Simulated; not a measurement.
# The (110) face of SnP (12-atom slab): surface electronic structure, part 2 of 3

Wanted: the bands by layer, the work function or ionisation potential, and valence spectra of the (110) face of SnP (12-atom slab).

DFT, PBEsol, plane-wave PAW, default files, scalar-relativistic (the session's first sound run).

So far, work function, upper face (eV): step 3 (relaxation) 4.29.

### Step 4. Layer-resolved bands, DOS and potential (continued)

Maxima picked by a test of local sharpness, so broad peaks and shoulders can be missing; peaks within 0.45 eV of a curve's cut are left out. Valence peaks, by row, the first 40 of 51 rows:

```
photon energy (eV)  binding energy (eV)  height (% of the maximum within 13 eV)  main shell  its share (%)
              21.2                 10.4                                   42.86       Sn 5p          70.81
              21.2                 7.55                                   24.78        P 3p           72.8
              21.2                  6.9                                   25.88        P 3p          65.74
              21.2                 6.25                                   16.38        P 3p          62.49
              21.2                 3.95                                   64.42       Sn 5p          53.55
              21.2                 3.25                                    87.4       Sn 5p          50.06
              21.2                 2.65                                   92.86        P 3p          54.13
              21.2                 1.85                                     100        P 3p          60.07
              21.2                  0.2                                    42.7       Sn 5p           58.9
               100                 21.4                                    4183       Sn 4d          99.88
               100                10.35                                   99.07        P 3s          91.53
               100                 7.55                                   48.38        P 3p           49.9
               100                  6.9                                   53.12        P 3p          46.76
               100                 6.25                                   34.38        P 3p          42.54
               100                  3.2                                   70.83        P 3p          87.59
               100                  2.6                                   81.92        P 3p           90.3
               100                  1.8                                     100        P 3p          90.85
               100                  0.2                                    35.2        P 3p          75.42
               400                 21.4                                    7578       Sn 4d          99.95
               400                10.35                                     100        P 3s          84.14
               400                  7.5                                   50.69       Sn 5s          48.91
               400                  6.9                                   52.74       Sn 5s          44.19
               400                 6.25                                    34.5       Sn 5s          35.79
               400                 3.25                                   55.06        P 3p          66.73
               400                  2.6                                    60.2        P 3p          71.46
               400                  1.8                                   69.29        P 3p           73.8
               400                  0.2                                   29.69        P 3p          48.87
              1487                21.45                                    8072       Sn 4d          99.97
              1487                 10.4                                     100        P 3s           76.1
              1487                  7.5                                   55.95       Sn 5s          71.37
              1487                  6.9                                   54.95       Sn 5s          63.21
              1487                 6.25                                   35.81       Sn 5s          52.86
              1487                  4.9                                   26.34       Sn 5p          35.33
              1487                  4.1                                   32.08       Sn 5p          44.09
              1487                 3.25                                   38.97       Sn 5p          46.01
              1487                 2.65                                   39.02       Sn 5p          44.43
              1487                 1.85                                   41.18       Sn 5p          38.17
              1487                 0.85                                   28.57       Sn 5p           33.8
              1487                  0.2                                   25.99       Sn 5s          36.06
              5415                21.45                                    2861       Sn 4d          99.92
```

From the Fermi level. Table of planar mean, electrostatic potential by z:

z (Å), planar mean, electrostatic potential (eV) and a bar from the least value:
```
      0.0       4.24 ##############################
      0.5       4.24 ##############################
      1.0       4.24 ##############################
      1.5       4.24 ##############################
      2.0       4.24 ##############################
      2.5       4.24 ##############################
      3.0       4.24 ##############################
      3.5       4.23 ##############################
      4.0       4.20 ##############################
      4.5       4.06 ##############################
      5.0       3.50 ############################
      5.5       1.21 #######################
      6.0      -5.63 #######
      6.5      -8.48 
      7.0      -6.62 ####
      7.5      -1.18 #################
      8.0       0.78 ######################
      8.5      -3.92 ###########
      9.0      -8.02 #
      9.5      -8.38 
     10.0      -2.46 ##############
     10.5       1.54 ########################
     11.0      -1.04 ##################
     11.5      -7.27 ###
     12.0      -8.44 
     12.5      -5.53 #######
     13.0       0.57 #####################
     13.5       0.82 ######################
     14.0      -4.98 ########
     14.5      -8.41 
     15.0      -7.54 ##
     15.5      -1.56 ################
     16.0       1.55 ########################
     16.5      -1.80 ################
     17.0      -8.19 #
     17.5      -8.14 #
     18.0      -4.46 #########
     18.5       0.58 #####################
     19.0      -0.73 ##################
     19.5      -6.27 #####
     20.0      -8.41 
     20.5      -6.29 #####
     21.0       0.80 ######################
     21.5       3.40 ############################
     22.0       4.04 ##############################
     22.5       4.19 ##############################
     23.0       4.23 ##############################
     23.5       4.24 ##############################
     24.0       4.24 ##############################
     24.5       4.24 ##############################
     25.0       4.24 ##############################
     25.5       4.24 ##############################
     26.0       4.24 ##############################
```

Shapes are the site's partial DOS without matrix elements, which overweights lines from ligand s bands. Table of intensity by emission energy less the core level's binding energy, zero at the Fermi level; read off at these points; values in % of the unpolarised maximum:

```
emission energy less the core level's binding energy (eV)  P K-beta  P K-beta, E along x  P K-beta, E along y  P K-beta, E along z  P L2,3
                                                      -23     0.229                0.229                0.230                0.228  0.0126
                                                      -22      1.12                 1.11                 1.12                 1.12   0.641
                                                      -21      1.25                 1.25                 1.26                 1.23   0.633
                                                      -20     0.291                0.292                0.293                0.288  0.0185
                                                      -19     0.233                0.233                0.233                0.231  0.0188
                                                      -18     0.246                0.246                0.246                0.244  0.0233
                                                      -17     0.281                0.281                0.282                0.279  0.0313
                                                      -16     0.336                0.336                0.337                0.335  0.0453
                                                      -15     0.424                0.423                0.425                0.424  0.0741
                                                      -14     0.606                0.600                0.603                0.614   0.242
                                                      -13      1.47                 1.42                 1.43                 1.55    9.76
                                                      -12      3.56                 3.47                 3.51                 3.71    30.2
                                                      -11      4.74                 4.65                 4.70                 4.86    69.7
                                                      -10      3.51                 3.48                 3.52                 3.52    75.9
                                                       -9      5.08                 4.99                 5.11                 5.14    1.81
                                                       -8      23.4                 23.0                 23.8                 23.5    5.76
                                                       -7      31.5                 32.8                 33.0                 28.7    16.5
                                                       -6      24.8                 25.1                 25.7                 23.6    14.9
                                                       -5      38.9                 39.0                 39.7                 37.8    8.31
                                                       -4      63.2                 63.8                 64.0                 61.9    6.66
                                                       -3      88.6                 89.5                 88.5                 87.9    6.35
                                                       -2      99.9                  101                 98.6                  100    6.35
                                                       -1      68.3                 66.7                 65.3                 72.7    4.34
                                                        0      23.8                 23.3                 22.5                 24.6    2.49
                                                        1      5.10                 5.00                 4.88                 5.25  0.0489
```

The broadened DOS, unweighted empty DOS by E, zero at the Fermi level; read off at these points:

```
E (eV)  broadened DOS, unweighted empty DOS (states/eV/cell)
 -0.93                                                3.7e-5
 -0.82                                                2.7e-4
 -0.72                                               0.00164
 -0.62                                               0.00802
 -0.53                                                0.0320
 -0.42                                                 0.105
 -0.33                                                 0.282
 -0.23                                                 0.633
 -0.12                                                  1.19
 -0.03                                                  1.92
  0.07                                                  2.68
  0.17                                                  3.38
  0.28                                                  3.95
  0.38                                                  4.44
  0.47                                                  4.87
  0.57                                                  5.16
  0.68                                                  5.23
  0.78                                                  5.01
  0.88                                                  4.57
  0.97                                                  4.06
  1.07                                                  3.59
  1.18                                                  3.22
  1.27                                                  2.98
  1.38                                                  2.88
  1.48                                                  2.94
  1.57                                                  3.17
  1.68                                                  3.56
  1.77                                                  4.10
  1.88                                                  4.77
  1.98                                                  5.51
```

Recipe: projected DOS times atomic cross section and asymmetry factor (linear light, 10° from the polarisation), occupied states only, Fermi edge at 77 K, a Lorentzian width of 0.05 eV growing by 0 eV per eV of binding energy, and a resolution of 0.3 eV. Each atom is damped by exp[−depth/(λ cos θ)], θ = 75° from the normal, λ from the universal curve. Curves are cut 10 eV under the photon energy, above any shell that the free atom's threshold puts out of reach, or at the lower edge of the window: 11.2 eV at 21.2 eV, 23.4 eV at 100 eV, 23.4 eV at 400 eV, 23.4 eV at 1486.7 eV and 23.4 eV at 5414.7 eV. Matrix elements of the solid and inelastic losses aren't modelled, nor non-dipole terms, which matter above 3 keV.

How the area divides among the shells (%):

```
shell  21.2 eV  100 eV  400 eV  1486.7 eV  5414.7 eV
 P 3s      3.8     6.7     4.1        3.8        8.0
 P 3p     49.2    13.1     4.7        1.3        0.6
Sn 5s      0.0     2.0     2.0        3.0       13.2
Sn 5p     46.9     0.3     1.2        2.2        6.2
Sn 4d      0.0    77.8    88.0       89.7       72.0
```

Regions along c: top from 18.7 to 24.0 Å, middle from 12.0 to 14.6 Å. The middle region lies between layers and holds no atom.

States with weight above 0.08 nearest the zero at (½,0) of the zone, within the window kept, -8.0 to 2.9 eV (levels that the program groups as degenerate share a row):

```
E (eV)  weight, total  weight, top  weight, middle
 -3.35           1.00         0.11            0.20
 -3.17           1.00         0.21            0.15
 -3.16           1.00         0.11            0.22
 -2.37           1.00         0.21            0.14
 -1.79           1.00         0.20            0.12
 -0.89           1.00         0.23            0.13
  0.01           1.00         0.18            0.17
  0.70           1.00         0.19            0.15
  2.17           1.00         0.09            0.24
  2.69           1.00         0.27            0.12
```

States with weight above 0.08 nearest the zero at Γ of the zone, within the window kept, -8.0 to 2.9 eV (levels that the program groups as degenerate share a row):

```
E (eV)  weight, total  weight, top  weight, middle
 -2.10           1.00         0.29            0.10
 -1.94           1.00         0.23            0.06
 -1.57           1.00         0.10            0.21
 -1.51           1.00         0.13            0.22
 -1.33           1.00         0.30            0.04
 -1.03           1.00         0.17            0.11
 -0.65           1.00         0.19            0.14
  0.15           1.00         0.16            0.18
  0.75           1.00         0.17            0.19
  1.89           1.00         0.03            0.31
```

States with weight above 0.08 nearest the zero at (0,½) of the zone, within the window kept, -8.0 to 2.9 eV (levels that the program groups as degenerate share a row):

```
E (eV)  weight, total  weight, top  weight, middle
 -1.93           2.00         0.13            0.18
 -1.79           2.00         0.11            0.59
 -1.42           2.00         0.85            0.06
 -1.07           2.00         0.29            0.33
  0.29           2.00         0.15            0.43
  0.59           2.00         0.31            0.36
  0.88           2.00         0.54            0.20
  1.48           2.00         0.41            0.28
  1.82           2.00         0.43            0.23
  2.20           2.00         0.40            0.25
```

States with weight above 0.08 nearest the zero at (½,½) of the zone, within the window kept, -8.0 to 2.9 eV (levels that the program groups as degenerate share a row):

```
E (eV)  weight, total  weight, top  weight, middle
 -1.93           2.00         0.13            0.18
 -1.79           2.00         0.11            0.59
 -1.42           2.00         0.85            0.06
 -1.07           2.00         0.29            0.33
  0.29           2.00         0.15            0.43
  0.59           2.00         0.31            0.36
  0.88           2.00         0.54            0.20
  1.48           2.00         0.41            0.28
  1.82           2.00         0.43            0.23
  2.20           2.00         0.40            0.25
```

The largest force component on a free atom is 0.092 eV/Å, so the geometry isn't quite at rest for these settings. The work function differs by 0.05 eV from that of the relaxation's coarser mesh, a measure of the mesh error. At the Fermi level the DOS is 4.60 states/eV a cell, and on the broadened curves P 3p holds 39 % of the total there.

### Step 5. With spin–orbit coupling

This step: DFT, PBEsol, plane-wave PAW, default files, with spin-orbit coupling.

Spin–orbit coupling splits and shifts levels of heavy atoms, so the bands are solved again with spinors.

Input file input.yaml:

```yaml
crystal:
  lattice:
    - [4.0283523617, 0.0, 0.0]
    - [-3.6433160961, 4.0099089546, 0.0]
    - [0.0, 0.0, 26.5446303936]
  atoms:
    - { symbol: P, position: [0.8742256631, 0.4371128316, 0.7537837332] }
    - { symbol: Sn, position: [0.9963707094, 0.9981853547, 0.7507354753] }
    - { symbol: P, position: [0.8584623356, 0.9292311678, 0.6521059788] }
    - { symbol: Sn, position: [0.9821673423, 0.4910836711, 0.6550404195] }
    - { symbol: P, position: [0.856, 0.428, 0.551025877] }
    - { symbol: Sn, position: [1.0, 1.0, 0.551025877] }
    - { symbol: P, position: [0.856, 0.928, 0.448974123] }
    - { symbol: Sn, position: [1.0, 0.5, 0.448974123] }
    - { symbol: P, position: [0.8584623356, 0.4292311678, 0.3478940212] }
    - { symbol: Sn, position: [0.9821673423, 0.9910836711, 0.3449595805] }
    - { symbol: P, position: [0.8742256631, 0.9371128316, 0.2462162668] }
    - { symbol: Sn, position: [0.9963707094, 0.4981853547, 0.2492645247] }
kpoints:
  mp_grid: { grid: [10, 10, 1] }
  band_path:
    path:
      - [[0.5, 0.0, 0.0], [0.0, 0.0, 0.0], [0.0, 0.5, 0.0]]
      - [[0.5, 0.5, 0.0], [0.0, 0.0, 0.0], [0.5, -0.5, 0.0]]
    npoints: 15
scf:
  occupations: { method: fermi_dirac, width: 0.02 }
  n_extra_bands: 30
hamiltonian:
  xc: pbesol
  pseudopotentials: { kind: paw_fr }
output:
  forces: true
  write_potential: true
  volumetric_format: []
  fatbands: true
magnetization:
  noncollinear: true
  spin_orbit: true
```

Launch:

```sh
$ dft run input.yaml --threads 4 --pin off --max-ram 14336MiB --backend cpu --events-out ev --progress --plain --runs-dir out
```

Run time: 19 min. Hardware: 4 threads of Arm Neoverse V1, shared host; peak memory 5.9 GiB.

Numbers from this step:

```yaml
free_energy: -40151.0084 eV
energy_at_zero_smearing: -40151.0051 eV
smearing_term_ts: 0.006622 eV
fermi_energy: 4.414 eV
work_function_upper_face: 4.249 eV
work_function_lower_face: 4.249 eV
```

Electronic bands along the path, in eV, zero at the Fermi level; # counts the bands kept:

```
          point    #29    #30    #31    #32    #33    #34   #35   #36
          (½,0)  -1.78  -1.78  -0.89  -0.89   0.01   0.01  0.71  0.71
0.47 of the way  -0.55  -0.55  -0.42  -0.42   0.14   0.14  0.63  0.63
              Γ  -1.03  -1.03  -0.64  -0.64   0.15   0.15  0.76  0.76
0.53 of the way   0.04   0.12   0.23   0.30   0.83   0.88  1.01  1.10
          (0,½)   0.58   0.58   0.59   0.59   0.84   0.84  0.89  0.89
  jump to (½,½)   0.58   0.58   0.59   0.59   0.84   0.84  0.89  0.89
0.53 of the way  -1.03  -1.02  -0.55  -0.50  -0.24  -0.22  0.56  0.59
              Γ  -1.03  -1.03  -0.64  -0.64   0.15   0.15  0.76  0.76
0.47 of the way  -0.11  -0.04   0.16   0.23   0.68   0.73  0.84  0.91
         (½,−½)   0.58   0.58   0.59   0.59   0.84   0.84  0.89  0.89
```

Of the projections kept (layer 1, layer 2, layer 3, remaining atoms, not projected), the largest for each band there; the rest of the weight can lie on other orbitals:

```
 point                   #29                   #30                   #31                   #32                   #33                   #34                   #35                   #36
 (½,0)  remaining atoms 0.49  remaining atoms 0.49  remaining atoms 0.49  remaining atoms 0.49  remaining atoms 0.49  remaining atoms 0.49  remaining atoms 0.49  remaining atoms 0.49
     Γ  remaining atoms 0.49  remaining atoms 0.49  remaining atoms 0.50  remaining atoms 0.50  remaining atoms 0.48  remaining atoms 0.48  remaining atoms 0.49  remaining atoms 0.49
 (0,½)  remaining atoms 0.47  remaining atoms 0.47  remaining atoms 0.47  remaining atoms 0.47  remaining atoms 0.47  remaining atoms 0.47  remaining atoms 0.47  remaining atoms 0.47
 (½,½)  remaining atoms 0.47  remaining atoms 0.47  remaining atoms 0.47  remaining atoms 0.47  remaining atoms 0.47  remaining atoms 0.47  remaining atoms 0.47  remaining atoms 0.47
     Γ  remaining atoms 0.49  remaining atoms 0.49  remaining atoms 0.50  remaining atoms 0.50  remaining atoms 0.48  remaining atoms 0.48  remaining atoms 0.49  remaining atoms 0.49
(½,−½)  remaining atoms 0.47  remaining atoms 0.47  remaining atoms 0.47  remaining atoms 0.47  remaining atoms 0.47  remaining atoms 0.47  remaining atoms 0.47  remaining atoms 0.47
```

The two runs compared:

```
                      quantity  this run  base run  difference
work function, upper face (eV)    4.2493    4.2444     0.00490
work function, lower face (eV)    4.2493    4.2444     0.00490
```

Of the bands kept, 10 cross the Fermi level on this path (spinor bands, one electron each).

(Part 2 of 3 ends here.)

[Logs are printed without paths, hosts, clocks, repeated set-up lines and the standing remarks that a program may print on its own settings, such as how far it seeks lower states.]

[Hosts, paths, dates, database ids (printed as entryN), source tags and the programs' standing remarks are cut or masked in the printed files.]

[Maps of the electrostatic potential energy from the program leave out the sawtooth potential of an applied field or a dipole correction, so their vacuum need not be flat; work functions include it.]
